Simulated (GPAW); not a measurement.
# Ti2CCl2: what the settings do to the optical spectrum

How far do the settings move the optical read-outs of Ti2CCl2?

Program: GPAW 26.7.0. Level of theory: DFT, RPBE, plane-wave PAW (GPAW data sets), scalar-relativistic, RPA, optical limit. Results are calculated unless marked as measured.

### 1. The starting structure

The structure is trigonal, space group P-3m1 (No. 164). The conventional cell has a = 3.234 Å, b = 3.234 Å, c = 9.257 Å, α = 90.00°, β = 90.00°, γ = 120.00°. Nearest to Ti lie 3 C at 2.16 Å and 3 Cl at 2.52 Å. Nearest to Cl lie 3 Ti at 2.52 Å. C has 6 Ti at 2.16 Å nearest. Farther neighbours and most contacts between anions are not listed.

### 2. Ground state

First the ground state: is it a metal or has it a gap?

This step: DFT, RPBE, plane-wave PAW (GPAW data sets), scalar-relativistic, ground state (GPAW 26.7.0).

The input, gs.py:

```python
from ase import Atoms
from ase.dft.bandgap import bandgap
from gpaw import GPAW, PW, FermiDirac

atoms = Atoms(['Ti', 'Ti', 'Cl', 'Cl', 'C'],
              cell=[[3.233795539312, -0.000000000029, 0.000000000000],
                    [-1.616897769631, 2.800549087704, 0.000000000000],
                    [0.000000000000, 0.000000000000, 9.257028000000]],
              scaled_positions=[[0.666666666667, 0.333333333333, 0.382477000000],
                                [0.333333333333, 0.666666666667, 0.617523000000],
                                [0.666666666667, 0.333333333333, 0.799748000000],
                                [0.333333333333, 0.666666666667, 0.200252000000],
                                [0.000000000000, 0.000000000000, 0.500000000000]],
              pbc=[True, True, True])
atoms.calc = GPAW(mode=PW(500), xc='RPBE', kpts={'size': (8, 8, 3), 'gamma': True},
                  occupations=FermiDirac(0.05), maxiter=150, txt='gs.txt')
print('energy (eV)', atoms.get_potential_energy())
print('Fermi level (eV)', atoms.calc.get_fermi_level())
print('valence electrons', atoms.calc.get_number_of_electrons())
print('gap (eV)', bandgap(atoms.calc, output=None)[0])
print('direct gap (eV)', bandgap(atoms.calc, direct=True, output=None)[0])
atoms.calc.write('gs.gpw')
```

The run is started by

```
$ OMP_NUM_THREADS=1 python gs.py
```

Numbers of over 12 decimals in the logs are rounded to 6 here.

What it wrote:

```text
__  _  _
 | _ |_)|_||  |
 |__||  | ||/\| - 26.7.0

Versions:
  Python: 3.12.14
  ASE:    3.29.0
  Numpy:  2.5.5
  Scipy:  1.18.1
  Libxc:  7.0.0

Input parameters:
  mode=PW(ecut=500.0),
  kpts=MonkhorstPack(size=(8, 8, 3), gamma=True),
  maxiter=150,
  occupations=Occupations(name='fermi-dirac', width=0.05, fixmagmom=False),
  xc=XC(name='RPBE')

Diagonalizing LCAO Hamiltonian
Converting LCAO to pw mode

[...]
| band index |      eig [eV] | occ [0-2] |
|          0 |       -50.733 |     2.000 |
|        ... |               |           |
|         14 |         2.917 |     2.000 |
|         15 |         3.623 |     2.000 |
[...]
|         28 |        11.793 |     0.000 |
|         29 |        12.437 |     0.000 |

No gap
No difference between direct/indirect transitions

--- standard output ---
energy (eV) -31.059325
Fermi level (eV) 6.864844
valence electrons 42.0
gap (eV) 0.0
direct gap (eV) 0.0
[key lines of the parts left out:]
Converged in 11 steps
Free energy:     -31.070466
dipole moment: (-3.215117, -5.568747, 0.000013)  # |e|*Ang
```

Wall time 30 s (1 thread of Arm Neoverse V2, shared host); peak memory 0.19 GiB.

This run has no spin polarisation, although Ti can carry a moment.

Read-outs, printed or worked out from the files:

* energy: -31.06 eV
* Fermi energy: 6.865 eV
* electrons: 42

There are states at the Fermi level within the smearing, so the occupations stay smeared and the carriers get a Drude term.

### 3. Bands for the response

At the fixed density, many empty bands are solved on the mesh of the response, since the spectrum sums over them.

This step: DFT, RPBE, plane-wave PAW (GPAW data sets), scalar-relativistic, bands at fixed density (GPAW 26.7.0).

The input, nscf.py:

```python
from ase.dft.bandgap import bandgap
from gpaw import GPAW, FermiDirac

calc = GPAW('gs.gpw').fixed_density(kpts={'size': (12, 12, 6), 'gamma': True}, nbands=56, convergence={'bands': 50},
                                    occupations=FermiDirac(0.05), txt='nscf.txt')
print('gap (eV)', bandgap(calc, output=None)[0])
print('direct gap (eV)', bandgap(calc, direct=True, output=None)[0])
print('top band over the Fermi level (eV)', min(calc.get_eigenvalues(kpt=k)[49] for k in range(len(calc.get_ibz_k_points()))) - calc.get_fermi_level())
calc.write('full.gpw', mode='all')
```

The run is started by

```
$ OMP_NUM_THREADS=1 python nscf.py
```

What it wrote:

```text
Diagonalizing LCAO Hamiltonian
Converting LCAO to pw mode
convergence criteria:
- Maximum integral of absolute [eigenst]ate change: 4e-08 eV^2 / valence electron
maximum number of iterations: 150

SCF iterations
|iter     |      energy | eigst |  dens |
|iter:   1||             | +2.82 |       |
|iter:   2||             | +1.82 |       |
|iter:   3||             | +0.77 |       |
[...]
|iter:  11||             | -6.42 |       |
|iter:  12||             | -7.16 |       |
|iter:  13||             | -7.63c|       |
SCF steps: 13
  __  _  _
 | _ |_)|_||  |
 |__||  | ||/\| - 26.7.0

Versions:
  Python: 3.12.14
  ASE:    3.29.0
  Numpy:  2.5.5
  Scipy:  1.18.1
  Libxc:  7.0.0

Input parameters:
  mode=PW(ecut=500.0),
  convergence={'bands': 50},
  gpts=array([18, 18, 48]),
  kpts=MonkhorstPack(size=(12, 12, 6), gamma=True),
  maxiter=150,
  nbands=56,
  occupations=Occupations(name='fermi-dirac', width=0.05, fixmagmom=False),
  parallel={},
  xc=XC(name='RPBE')

--- standard output ---
gap (eV) 0.0
direct gap (eV) 0.0
top band over the Fermi level (eV) 17.844058
```

It took 3.7 min on 1 thread; peak memory 0.42 GiB.

### 4. Dielectric function, RPA

Transitions between filled and empty bands, summed over the zone, give the optical response, so mesh, band count and broadening shape it.

The induced potential is part of this response.

This step: DFT, RPBE, plane-wave PAW (GPAW data sets), scalar-relativistic, RPA, optical limit (GPAW 26.7.0).

The input, df.py:

```python
from gpaw.response.df import DielectricFunction

df = DielectricFunction('full.gpw', frequencies={'type': 'nonlinear', 'domega0': 0.03, 'omega2': 8},
                        ecut=80,
                        eta=0.1,
                        nbands=50,
                        rate=0.03,
                        txt='df.txt')
for direction in ['x', 'z']:
    df.get_dielectric_function(xc='RPA', direction=direction, filename=f'df_{direction}.csv')
```

The run is started by

```
$ OMP_NUM_THREADS=1 python df.py
```

What it wrote:

```text
Using integrator: PointIntegrator
NonLinearFrequencyDescriptor(from 0.000 to 78.754 eV, 518 points)
Nonperiodic BCs:  [False False False]
Using integrator: PointIntegrator
NonLinearFrequencyDescriptor(from 0.000 to 78.754 eV, 518 points)
Nonperiodic BCs:  [False False False]
Using integrator: PointIntegrator

Calculating chi0 body with:
    Ground state adapter containing:
    Number of spins: 1
    Number of kpoints: 864
    Number of irreducible kpoints: 100
    Number of completely occupied states: 20
    Number of partially occupied states: 23

[...]
Integral kind: spectral function wings

Calculating drude chi0 with:
    Number of frequency points:518
    Plasma frequency decay rate: 0.03 eV

    Ground state adapter containing:
    Number of spins: 1
    Number of kpoints: 864
    Number of irreducible kpoints: 100
    Number of completely occupied states: 20
    Number of partially occupied states: 23

Symmetries of q_c:
    Direct symmetries (Uq -> q): 12
    Indirect symmetries (TUq -> q): 0
In total 12 allowed symmetries.

100 groups of equivalent kpoints. 88.425926% reduction.

Integral kind: intraband
Plasma frequency:
[[3.93+0.j 0.  +0.j 0.  -0.j]
 [0.  +0.j 3.93+0.j 0.  +0.j]
 [0.  -0.j 0.  +0.j 0.21+0.j]]
```

The job ended after 51 s (1 thread; peak memory 0.77 GiB).

The Im ε has structure finer than the step of the table below, so its rows give means over 1 eV, whole bins alone (the curve runs from 0.305 to 17.8 eV). Peaks (eV: height): E ∥ x 4.9: 10.7; E ∥ z 8.8: 6.82, 11.4: 4.34.

Sum at mesh points, not converged in k. Im ε against photon energy; means over each step:

```
photon energy (eV)  E ∥ x  E ∥ z
                 1   17.3  0.129
                 2   2.98  0.214
                 3   2.27  0.237
                 4   3.48  0.521
                 5   8.01  0.790
                 6   5.07   1.28
                 7   3.58   1.97
                 8   2.83   2.55
                 9   2.16   4.44
                10   2.05   3.11
                11   2.87   4.12
                12   2.86   2.90
                13   1.92   1.94
                14   1.61   2.16
                15   1.65   1.80
                16   1.50   1.46
                17   1.24   1.42
```

### 5. Local-field cutoff, 100 eV

The size of the dielectric matrix is changed.

The input, df.py:

```python
from gpaw.response.df import DielectricFunction

df = DielectricFunction('full.gpw', frequencies={'type': 'nonlinear', 'domega0': 0.03, 'omega2': 8},
                        ecut=100,
                        eta=0.1,
                        nbands=50,
                        rate=0.03,
                        txt='df.txt')
for direction in ['z']:
    df.get_dielectric_function(xc='RPA', direction=direction, filename=f'df_{direction}.csv')
```

The run is started by

```
$ OMP_NUM_THREADS=1 python df.py
```

What it wrote:

```text
Using integrator: PointIntegrator
NonLinearFrequencyDescriptor(from 0.000 to 78.754 eV, 518 points)
Nonperiodic BCs:  [False False False]
Using integrator: PointIntegrator
NonLinearFrequencyDescriptor(from 0.000 to 78.754 eV, 518 points)
Nonperiodic BCs:  [False False False]
Using integrator: PointIntegrator

Calculating chi0 body with:
    Ground state adapter containing:
    Number of spins: 1
    Number of kpoints: 864
    Number of irreducible kpoints: 100
    Number of completely occupied states: 20
    Number of partially occupied states: 23

[...]
Integral kind: spectral function wings

Calculating drude chi0 with:
    Number of frequency points:518
    Plasma frequency decay rate: 0.03 eV

    Ground state adapter containing:
    Number of spins: 1
    Number of kpoints: 864
    Number of irreducible kpoints: 100
    Number of completely occupied states: 20
    Number of partially occupied states: 23

Symmetries of q_c:
    Direct symmetries (Uq -> q): 12
    Indirect symmetries (TUq -> q): 0
In total 12 allowed symmetries.

100 groups of equivalent kpoints. 88.425926% reduction.

Integral kind: intraband
Plasma frequency:
[[3.93+0.j 0.  +0.j 0.  -0.j]
 [0.  +0.j 3.93+0.j 0.  +0.j]
 [0.  -0.j 0.  +0.j 0.21+0.j]]
```

It took 55 s on 1 thread; peak memory 1.1 GiB.

The Im ε has structure finer than the step of the table below, so its rows give means over 0.5 eV, whole bins alone (the curve runs from 0.305 to 17.8 eV). Peaks (eV: height): base run 8.77: 6.82, 11.40: 4.34; local-field cutoff, 100 eV 8.77: 6.78, 11.40: 4.32.

The runs together. The Im ε by photon energy; means over each step:

```
photon energy (eV)  base run  local-field cutoff, 100 eV
               1.0     0.116                       0.116
               1.5     0.150                       0.151
               2.0     0.235                       0.236
               2.5     0.219                       0.222
               3.0     0.225                       0.228
               3.5     0.321                       0.324
               4.0     0.510                       0.518
               4.5     0.684                       0.698
               5.0     0.779                       0.799
               5.5     0.975                        1.01
               6.0      1.29                        1.31
               6.5      1.73                        1.74
               7.0      1.93                        1.91
               7.5      2.17                        2.11
               8.0      2.48                        2.43
               8.5      4.04                        4.00
               9.0      4.83                        4.80
               9.5      2.96                        2.93
              10.0      2.95                        2.92
              10.5      3.77                        3.71
              11.0      4.10                        4.05
              11.5      4.00                        4.00
              12.0      2.79                        2.81
              12.5      2.14                        2.14
              13.0      1.90                        1.89
              13.5      2.10                        2.09
              14.0      2.17                        2.16
              14.5      2.08                        2.08
              15.0      1.71                        1.72
              15.5      1.66                        1.65
              16.0      1.50                        1.50
              16.5      1.20                        1.20
              17.0      1.41                        1.41
              17.5      1.66                        1.65
```

### 6. Fewer bands

Against step 4, at the same geometry, the band count changes.

How many empty bands does the window need?

The input, df.py:

```python
from gpaw.response.df import DielectricFunction

df = DielectricFunction('full.gpw', frequencies={'type': 'nonlinear', 'domega0': 0.03, 'omega2': 8},
                        ecut=80,
                        eta=0.1,
                        nbands=30,
                        rate=0.03,
                        txt='df.txt')
for direction in ['x']:
    df.get_dielectric_function(xc='RPA', direction=direction, filename=f'df_{direction}.csv')
```

The run is started by

```
$ OMP_NUM_THREADS=1 python df.py
```

What it wrote:

```text
Using integrator: PointIntegrator
NonLinearFrequencyDescriptor(from 0.000 to 63.696 eV, 495 points)
Nonperiodic BCs:  [False False False]
Using integrator: PointIntegrator
NonLinearFrequencyDescriptor(from 0.000 to 63.696 eV, 495 points)
Nonperiodic BCs:  [False False False]
Using integrator: PointIntegrator

Calculating chi0 body with:
    Ground state adapter containing:
    Number of spins: 1
    Number of kpoints: 864
    Number of irreducible kpoints: 100
    Number of completely occupied states: 20
    Number of partially occupied states: 23

[...]
Integral kind: spectral function wings

Calculating drude chi0 with:
    Number of frequency points:495
    Plasma frequency decay rate: 0.03 eV

    Ground state adapter containing:
    Number of spins: 1
    Number of kpoints: 864
    Number of irreducible kpoints: 100
    Number of completely occupied states: 20
    Number of partially occupied states: 23

Symmetries of q_c:
    Direct symmetries (Uq -> q): 12
    Indirect symmetries (TUq -> q): 0
In total 12 allowed symmetries.

100 groups of equivalent kpoints. 88.425926% reduction.

Integral kind: intraband
Plasma frequency:
[[3.93+0.j 0.  +0.j 0.  -0.j]
 [0.  +0.j 3.93+0.j 0.  +0.j]
 [0.  -0.j 0.  +0.j 0.21+0.j]]
```

Run time: 26 s. Hardware: 1 thread; peak memory 0.74 GiB.

The runs together. The Im ε by photon energy; read off at these points:

```
photon energy (eV)  base run  fewer bands
              0.50      59.4         59.4
              1.00      9.03         9.03
              1.50      4.03         4.02
              2.00      2.87         2.88
              2.50      3.04         3.07
              3.00      2.32         2.35
              3.50      2.26         2.30
              4.00      3.14         3.18
              4.50      7.07         7.05
              4.89      10.6         11.1
              5.00      9.73         10.3
              5.50      4.95         5.10
              6.00      5.15         5.30
              6.50      3.50         3.54
              7.00      3.14         3.12
              7.50      4.85         4.74
              8.00      2.53            -
              8.50      1.83            -
              9.00      2.35            -
              9.50      1.68            -
             10.00      1.77            -
             10.50      2.96            -
             11.00      2.99            -
             11.50      2.47            -
             12.00      3.44            -
             12.50      2.01            -
             13.00      2.13            -
             13.50      1.62            -
             14.00      1.60            -
             14.50      1.82            -
             15.00      1.53            -
             15.50      1.60            -
             16.00      1.46            -
             16.50      1.31            -
             17.00      1.29            -
             17.50      1.12            -
```

The Im ε (base run) has a distinct peak at 4.89 eV. 

### 7. Carrier damping, 0.01 eV

The carriers' scattering rate is a typed number in the Drude term.

Edit df.py of step 6 so:

```diff
@@ -5,4 +5,4 @@
                         eta=0.1,
-                        nbands=30,
-                        rate=0.03,
+                        nbands=50,
+                        rate=0.01,
                         txt='df.txt')
```

The run is started by

```
$ OMP_NUM_THREADS=1 python df.py
```

What it wrote:

```text
Using integrator: PointIntegrator
NonLinearFrequencyDescriptor(from 0.000 to 78.754 eV, 518 points)
Nonperiodic BCs:  [False False False]
Using integrator: PointIntegrator
NonLinearFrequencyDescriptor(from 0.000 to 78.754 eV, 518 points)
Nonperiodic BCs:  [False False False]
Using integrator: PointIntegrator

Calculating chi0 body with:
    Ground state adapter containing:
    Number of spins: 1
    Number of kpoints: 864
    Number of irreducible kpoints: 100
    Number of completely occupied states: 20
    Number of partially occupied states: 23

[...]
Integral kind: spectral function wings

Calculating drude chi0 with:
    Number of frequency points:518
    Plasma frequency decay rate: 0.01 eV

    Ground state adapter containing:
    Number of spins: 1
    Number of kpoints: 864
    Number of irreducible kpoints: 100
    Number of completely occupied states: 20
    Number of partially occupied states: 23

Symmetries of q_c:
    Direct symmetries (Uq -> q): 12
    Indirect symmetries (TUq -> q): 0
In total 12 allowed symmetries.

100 groups of equivalent kpoints. 88.425926% reduction.

Integral kind: intraband
Plasma frequency:
[[3.93+0.j 0.  +0.j 0.  -0.j]
 [0.  +0.j 3.93+0.j 0.  +0.j]
 [0.  -0.j 0.  +0.j 0.21+0.j]]
```

The job ended after 49 s (1 thread; peak memory 0.77 GiB).

The runs together. Im ε against photon energy; read off at these points:

```
photon energy (eV)  base run  carrier damping, 0.01 eV
              0.50      59.4                      54.5
              1.00      9.03                      8.42
              1.50      4.03                      3.84
              2.00      2.87                      2.80
              2.50      3.04                      3.00
              3.00      2.32                      2.30
              3.50      2.26                      2.25
              4.00      3.14                      3.14
              4.50      7.07                      7.07
              4.89      10.6                      10.6
              5.00      9.73                      9.73
              5.50      4.95                      4.95
              6.00      5.15                      5.15
              6.50      3.50                      3.49
              7.00      3.14                      3.13
              7.50      4.85                      4.85
              8.00      2.53                      2.52
              8.50      1.83                      1.83
              9.00      2.35                      2.35
              9.50      1.68                      1.68
             10.00      1.77                      1.77
             10.50      2.96                      2.96
             11.00      2.99                      2.98
             11.50      2.47                      2.47
             12.00      3.44                      3.44
             12.50      2.01                      2.01
             13.00      2.13                      2.13
             13.50      1.62                      1.62
             14.00      1.60                      1.60
             14.50      1.82                      1.82
             15.00      1.53                      1.53
             15.50      1.60                      1.60
             16.00      1.46                      1.46
             16.50      1.31                      1.31
             17.00      1.29                      1.29
             17.50      1.12                      1.12
```

The Im ε (base run) has a distinct peak at 4.89 eV. 

[end of part 1 of 2]

[Machine, clock and banner lines and Python warnings are left out of the logs.]

[Logs are printed without paths, hosts, clocks, repeated set-up lines and the standing remarks that a program may print on its own settings, such as how far it seeks lower states.]

[Hosts, paths, dates, database ids (printed as entryN), source tags and the programs' standing remarks are cut or masked in the printed files.]
